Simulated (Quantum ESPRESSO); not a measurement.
# Collinear magnetic orders of La2Fe2S2O3 with Quantum ESPRESSO

Does La2Fe2S2O3 prefer parallel or opposed moments?

Calculated with Quantum ESPRESSO 7.5; LDA; plane waves with GBRV 1.5 LDA potentials, no spin-orbit coupling.

**What experiment says.**

“Magnetic and Structural Properties of the Iron Oxychalcogenides La2O2Fe2OM2 (M= S, Se)” (2018, arxiv:1801.00342) reports for La2Fe2O3S2, tetragonal layered oxychalcogenide, by neutron powder diffraction, magnetic Rietveld (solid-state synthesised powder, 4 K): moment (ordered Fe2+ moment) 2.32 ± 0.04 μB [moment depends on the assumed non-collinear AFM3 magnetic model].

### 1. Starting point

It takes space group I4/mmm (No. 139, tetragonal). Conventional cell: a = 4.048 Å, b = 4.048 Å, c = 18.184 Å, α = 90.00°, β = 90.00°, γ = 90.00°. Nearest to La lie 5 O at 2.37 to 3.31 Å and 4 S at 3.27 Å. Nearest to Fe lie 2 O at 2.02 Å and 4 S at 2.66 Å. Nearest to S lie 4 Fe at 2.66 Å and 4 La at 3.27 Å. O has 4 La at 2.37 Å nearest. O has 4 Fe at 2.02 Å nearest. Farther neighbours and most contacts between anions are not listed.

The cell comes from Materials Project 2023-11-01, a database of computed structures, and need not be the stable phase.

### 2. Run 1, typed as ferro ++

The signs are those of the starting moments on the seeded atoms, the atoms that are given a moment.

Input file pw.in:

```
&CONTROL
  calculation = 'scf'
  prefix = 'pwscf'
  outdir = './tmp'
  pseudo_dir = './pseudo'
  disk_io = 'nowf'
/
&SYSTEM
  ibrav = 0
  celldm(1) = 8
  nat = 9
  ntyp = 4
  ecutwfc = 40
  ecutrho = 280
  nbnd = 59
  occupations = 'smearing'
  smearing = 'fd'
  degauss = 0.00367493
  nspin = 2
  starting_magnetization(1) = 0
  starting_magnetization(2) = 0.25
  starting_magnetization(3) = 0
  starting_magnetization(4) = 0
/
&ELECTRONS
  conv_thr = 1.8d-08
  electron_maxstep = 150
  mixing_beta = 0.3
/
ATOMIC_SPECIES
La    138.9055 la_lda_v1.uspp.F.UPF
Fe     55.8450 fe_lda_v1.5.uspp.F.UPF
S      32.0600 s_lda_v1.4.uspp.F.UPF
O      15.9990 o_lda_v1.2.uspp.F.UPF
CELL_PARAMETERS alat
  -0.4780716549912    0.4780716549912    2.1477261805371
   0.4780716549912   -0.4780716549912    2.1477261805371
   0.4780716549912    0.4780716549912   -2.1477261805371
ATOMIC_POSITIONS crystal
La      0.1818010000    0.1818010000    0.0000000000
La      0.8181990000    0.8181990000    0.0000000000
Fe      0.5000000000    0.0000000000    0.5000000000
Fe      0.0000000000    0.5000000000    0.5000000000
S       0.4049150000    0.4049150000    0.0000000000
S       0.5950850000    0.5950850000    0.0000000000
O       0.7500000000    0.2500000000    0.5000000000
O       0.2500000000    0.7500000000    0.5000000000
O       0.0000000000    0.0000000000    0.0000000000
K_POINTS automatic
8 8 8 0 0 0
```

Launch:

```console
$ OMP_NUM_THREADS=1 mpirun -n 4 pw.x -nk 4 -in pw.in > pw.out
```

Output:

```text
Program PWSCF v.7.5 starts

     Message from routine setup:
     using ibrav=0 with symmetry is DISCOURAGED, use correct ibrav instead

     K-points division:     npool     =       4
     Subspace diagonalization in iterative solution of the eigenvalue problem:

     G-vector sticks info
     --------------------
     sticks:   dense  smooth     PW     G-vecs:    dense   smooth      PW
     Sum        4123    2369    829                79499    34457    7137

     Using Slab Decomposition

     bravais-lattice index     =            0
     lattice parameter (alat)  =       8.0000  a.u.
     unit-cell volume          =    1005.2981 (a.u.)^3
     number of atoms/cell      =            9
     number of atomic types    =            4
     number of electrons       =        84.00
     number of Kohn-Sham states=           59
     kinetic-energy cutoff     =      40.0000  Ry
     charge density cutoff     =     280.0000  Ry
     scf convergence threshold =      1.8E-08
     mixing beta               =       0.3000
     number of iterations used =            8  plain     mixing
     Exchange-correlation= SLA  PZ   NOGX NOGC
                           (   1   1   0   0   0   0   0)

     celldm(1)=   8.000000  celldm(2)=   0.000000  celldm(3)=   0.000000
     celldm(4)=   0.000000  celldm(5)=   0.000000  celldm(6)=   0.000000

     crystal axes: (cart. coord. in units of alat)
               a(1) = (  -0.478072   0.478072   2.147726 )
               a(2) = (   0.478072  -0.478072   2.147726 )
               a(3) = (   0.478072   0.478072  -2.147726 )

     reciprocal axes: (cart. coord. in units 2 pi/alat)
               b(1) = ( -0.000000  1.045868  0.232804 )
               b(2) = (  1.045868 -0.000000  0.232804 )
               b(3) = (  1.045868  1.045868  0.000000 )

     PseudoPot. # 1 for La read from file:
     la_lda_v1.uspp.F.UPF
     Pseudo is Ultrasoft + core correction, Zval = 11.0
     Generated by new atomic code, or converted to UPF format
     Using radial grid of  995 points,  8 beta functions with:
                l(1) =   0
                l(2) =   0
                l(3) =   1
                l(4) =   1
                l(5) =   2
                l(6) =   2
                l(7) =   3
                l(8) =   3
     Q(r) pseudized with  8 coefficients,  rinner =    1.700   1.700   1.700
                                                       1.700   1.700   1.700
                                                       1.700

     PseudoPot. # 2 for Fe read from file:
     fe_lda_v1.5.uspp.F.UPF
     Pseudo is Ultrasoft + core correction, Zval = 16.0
     Generated by new atomic code, or converted to UPF format
     Using radial grid of  861 points,  6 beta functions with:
                l(1) =   0
                l(2) =   0
                l(3) =   1
                l(4) =   1
                l(5) =   2
                l(6) =   2
     Q(r) pseudized with  8 coefficients,  rinner =    1.000   1.000   1.000
                                                       1.000   1.000

     PseudoPot. # 3 for S  read from file:
     s_lda_v1.4.uspp.F.UPF
     Pseudo is Ultrasoft + core correction, Zval =  6.0
     Generated by new atomic code, or converted to UPF format
     Using radial grid of  907 points,  6 beta functions with:
                l(1) =   0
                l(2) =   0
                l(3) =   1
                l(4) =   1
                l(5) =   2
                l(6) =   2
     Q(r) pseudized with  8 coefficients,  rinner =    1.300   1.300   1.300
                                                       1.300   1.300

     PseudoPot. # 4 for O  read from file:
     o_lda_v1.2.uspp.F.UPF
     Pseudo is Ultrasoft + core correction, Zval =  6.0
     Generated by new atomic code, or converted to UPF format
     Using radial grid of  737 points,  5 beta functions with:
                l(1) =   0
                l(2) =   0
                l(3) =   1
                l(4) =   1
                l(5) =   2
     Q(r) pseudized with  8 coefficients,  rinner =    0.900   0.900   0.900
                                                       0.900   0.900

     atomic species   valence    mass     pseudopotential
     La               11.00   138.90550     La( 1.00)
     Fe               16.00    55.84500     Fe( 1.00)
     S                 6.00    32.06000     S ( 1.00)
     O                 6.00    15.99900     O ( 1.00)

     Starting magnetic structure
     atomic species   magnetization
     La              0.000
     Fe              0.250
     S               0.000
     O               0.000

     16 Sym. Ops., with inversion, found

   Cartesian axes

     site n.     atom                  positions (alat units)
         1        La     tau(   1) = (  -0.0000000  -0.0000000   0.7809175  )
         2        La     tau(   2) = (   0.0000000   0.0000000   3.5145348  )
         3        Fe     tau(   3) = (   0.0000000   0.4780717   0.0000000  )
         4        Fe     tau(   4) = (   0.4780717   0.0000000   0.0000000  )
         5        S      tau(   5) = (   0.0000000   0.0000000   1.7392931  )
         6        S      tau(   6) = (   0.0000000   0.0000000   2.5561593  )
         7        O      tau(   7) = (   0.0000000   0.4780717   1.0738631  )
         8        O      tau(   8) = (   0.4780717   0.0000000   1.0738631  )
         9        O      tau(   9) = (   0.0000000   0.0000000   0.0000000  )

     number of k points=    59  Fermi-Dirac smearing, width (Ry)=  0.0037
                       cart. coord. in units 2pi/alat
        k(    1) = (   0.0000000   0.0000000   0.0000000), wk =   0.0019531
        k(    2) = (   0.1307335   0.1307335   0.0000000), wk =   0.0078125
        k(    3) = (   0.2614671   0.2614671   0.0000000), wk =   0.0078125
        k(    4) = (   0.3922006   0.3922006   0.0000000), wk =   0.0078125
        k(    5) = (  -0.5229342  -0.5229342   0.0000000), wk =   0.0039062
        [... 54 further k-points ...]

     Dense  grid:    79499 G-vectors     FFT dimensions: (  96,  96,  96)

     Smooth grid:    34457 G-vectors     FFT dimensions: (  75,  75,  75)

     Check: negative core charge=   -0.000017
     Generating pointlists ...
     new r_m :   0.2313 (alat units)  1.8503 (a.u.) for type    1
     new r_m :   0.1972 (alat units)  1.5776 (a.u.) for type    2
     new r_m :   0.2594 (alat units)  2.0750 (a.u.) for type    3
     new r_m :   0.1972 (alat units)  1.5776 (a.u.) for type    4

     Initial potential from superposition of free atoms

     starting charge      81.9426, renormalised to      84.0000

     negative rho (up, down):  8.527E-02 8.527E-02
     Starting wfcs are   86 randomized atomic wfcs

     Self-consistent Calculation

     iteration #  1     ecut=    40.00 Ry     beta= 0.30
     Davidson diagonalization with overlap
     ethr =  1.00E-02,  avg # of iterations =  4.6

     negative rho (up, down):  8.324E-02 8.326E-02

     total energy              =    -822.27006236 Ry
     estimated scf accuracy    <      63.14629395 Ry

     total magnetization       =     0.47 Bohr mag/cell
     absolute magnetization    =     0.97 Bohr mag/cell

     iteration #  2     ecut=    40.00 Ry     beta= 0.30
     Davidson diagonalization with overlap
     ethr =  1.00E-02,  avg # of iterations =  6.8

     negative rho (up, down):  1.067E-05 1.218E-05

     total energy              =    -827.11443129 Ry
     estimated scf accuracy    <     677.89756380 Ry

     total magnetization       =     0.02 Bohr mag/cell
     absolute magnetization    =     0.19 Bohr mag/cell

     iteration #  3     ecut=    40.00 Ry     beta= 0.30
     Davidson diagonalization with overlap
     ethr =  1.00E-02,  avg # of iterations =  8.3

     negative rho (up, down):  1.250E-02 1.247E-02

     total energy              =    -848.04193064 Ry
     estimated scf accuracy    <      79.54512149 Ry

     total magnetization       =     1.39 Bohr mag/cell
     absolute magnetization    =     1.59 Bohr mag/cell

     [... further iterations left out ...]

     iteration # 17     ecut=    40.00 Ry     beta= 0.30
     Davidson diagonalization with overlap
     ethr =  6.58E-09,  avg # of iterations =  2.5

     negative rho (up, down):  6.041E-02 6.205E-02

     total energy              =    -850.96021880 Ry
     estimated scf accuracy    <       0.00000051 Ry

     total magnetization       =     7.94 Bohr mag/cell
     absolute magnetization    =     7.97 Bohr mag/cell

     iteration # 18     ecut=    40.00 Ry     beta= 0.30
     Davidson diagonalization with overlap
     ethr =  6.09E-10,  avg # of iterations =  4.2

     negative rho (up, down):  6.042E-02 6.205E-02

     total energy              =    -850.96021900 Ry
     estimated scf accuracy    <       0.00000012 Ry

     total magnetization       =     7.94 Bohr mag/cell
     absolute magnetization    =     7.97 Bohr mag/cell

     iteration # 19     ecut=    40.00 Ry     beta= 0.30
     Davidson diagonalization with overlap
     ethr =  1.43E-10,  avg # of iterations =  4.2

     negative rho (up, down):  6.041E-02 6.204E-02

     total energy              =    -850.96021905 Ry
     estimated scf accuracy    <       0.00000006 Ry

     total magnetization       =     7.94 Bohr mag/cell
     absolute magnetization    =     7.97 Bohr mag/cell

     iteration # 20     ecut=    40.00 Ry     beta= 0.30
     Davidson diagonalization with overlap
     ethr =  6.72E-11,  avg # of iterations =  3.5

     negative rho (up, down):  6.041E-02 6.205E-02

     Magnetic moment per site  (integrated on atomic sphere of radius R)
     atom   1 (R=0.231)  charge=  6.1917  magn=  0.0108
     atom   2 (R=0.231)  charge=  6.1917  magn=  0.0108
     atom   3 (R=0.197)  charge= 13.2512  magn=  3.1734
     atom   4 (R=0.197)  charge= 13.2512  magn=  3.1734
     atom   5 (R=0.259)  charge=  4.7186  magn=  0.2219
     atom   6 (R=0.259)  charge=  4.7186  magn=  0.2219
     atom   7 (R=0.197)  charge=  5.5288  magn=  0.0123
     atom   8 (R=0.197)  charge=  5.5288  magn=  0.0123
     atom   9 (R=0.197)  charge=  5.5053  magn=  0.2966

     End of self-consistent calculation

     Number of k-points >= 100: set verbosity='high' to print the bands.

     the Fermi energy is    10.8719 ev

!    total energy              =    -850.96021907 Ry
     estimated scf accuracy    <       0.00000001 Ry
     smearing contrib. (-TS)   =      -0.00257345 Ry
     internal energy E=F+TS    =    -850.95764562 Ry

     The total energy is F=E-TS. E is the sum of the following terms:
     one-electron contribution =    -501.53639076 Ry
     hartree contribution      =     293.53744978 Ry
     xc contribution           =    -194.12084486 Ry
     ewald contribution        =    -448.83785978 Ry

     total magnetization       =     7.94 Bohr mag/cell
     absolute magnetization    =     7.97 Bohr mag/cell

     convergence has been achieved in  20 iterations

=------------------------------------------------------------------------------=
   JOB DONE.
=------------------------------------------------------------------------------=
```

It took 15 min on 4 MPI ranks of Intel Xeon Platinum 8488C (Sapphire Rapids), shared host; peak memory 2 GiB.

Spin moment in the atom's sphere by atom:

```csv
atom,spin moment in the atom's sphere (μB)
La1,0.01
La2,0.01
Fe3,3.17
Fe4,3.17
S5,0.22
S6,0.22
O7,0.01
O8,0.01
O9,0.30
```

Numbers from this step:

```
smearing term TS       : 0.03501 eV
magnetization          : 7.943 μB
absolute magnetization : 7.973 μB
final state            : ferromagnetic
```

(Part 1 of 3 ends here.)

[Logs and program files are shortened in this print: banners, set-up blocks, solver, clock and traceback lines can be left out without a mark of their own.]

[Logs are printed without paths, hosts, clocks, repeated set-up lines and the standing remarks that a program may print on its own settings, such as how far it seeks lower states.]

[Hosts, paths, dates, database ids (printed as entryN), source tags and the programs' standing remarks are cut or masked in the printed files.]

[Where a cell is said to come from a database of computed structures, the database is the Materials Project.]
